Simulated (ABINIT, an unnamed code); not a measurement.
An input for ABINIT 10.8.3 (KI (Cmcm)):

```
acell 3*1.0 Angstrom
rprim 
  2.512660000000 -4.255227000000 0.000000000000
  2.512660000000 4.255227000000 0.000000000000
  0.000000000000 0.000000000000 8.676589000000
ntypat 2
znucl 19 53
natom 4
typat 1 1 2 2
xred 
  0.500000000000 0.500000000000 0.500000000000
  0.500000000000 0.500000000000 0.000000000000
  0.840230000000 0.159770000000 0.250000000000
  0.159770000000 0.840230000000 0.750000000000
pp_dirpath "pseudos"
pseudos "K.upf, I.upf"
ecut 32
ngkpt 3 3 2
nshiftk 1
shiftk 0 0 0
kptopt 1
chksymbreak 0
istwfk *1
occopt 1
irdwfk 1
optdriver 4
nband 138
gwcalctyp 0
ecutsigx 32
symsigma 1
nkptgw 1
kptgw 
  0.0000000000 0.0000000000 0.0000000000
bdgw 
  15 18
ecuteps 4.2
irdscr 1
ppmodel 1
indata_prefix "in"
outdata_prefix "out"
tmpdata_prefix "tmp"
```

```sh
OMP_NUM_THREADS=1 mpirun -n 4 abinit run.abi > log
```

Q: Estimate wall time and host memory on 4 MPI ranks of Arm Neoverse V1, shared host.

It took 19 s; on shared hardware allow 9.6 s to 38 s. Peak host memory was 2.0 GiB.

[Paths, hosts, dates, memory and timing lines, banners, echoed tables and standing remarks are left out of the program output.]

[Logs are printed without paths, hosts, clocks, repeated set-up lines and the standing remarks that a program may print on its own settings, such as how far it seeks lower states.]

[Runs of the session that timed out or met a known fault of the program may be left out.]

[Hosts, paths, dates, database ids (printed as entryN), source tags and the programs' standing remarks are cut or masked in the printed files.]

[G0W0 gaps are taken among the corrected bands and points alone; a level outside them can change the order at an edge.]

[Where the unnamed code stands beside ABINIT at settings called matched, ABINIT's density can come from a denser mesh and the files from another edition; pairs whose starting gaps differed by over 0.03 eV were left out, so agreement reads better than it is.]
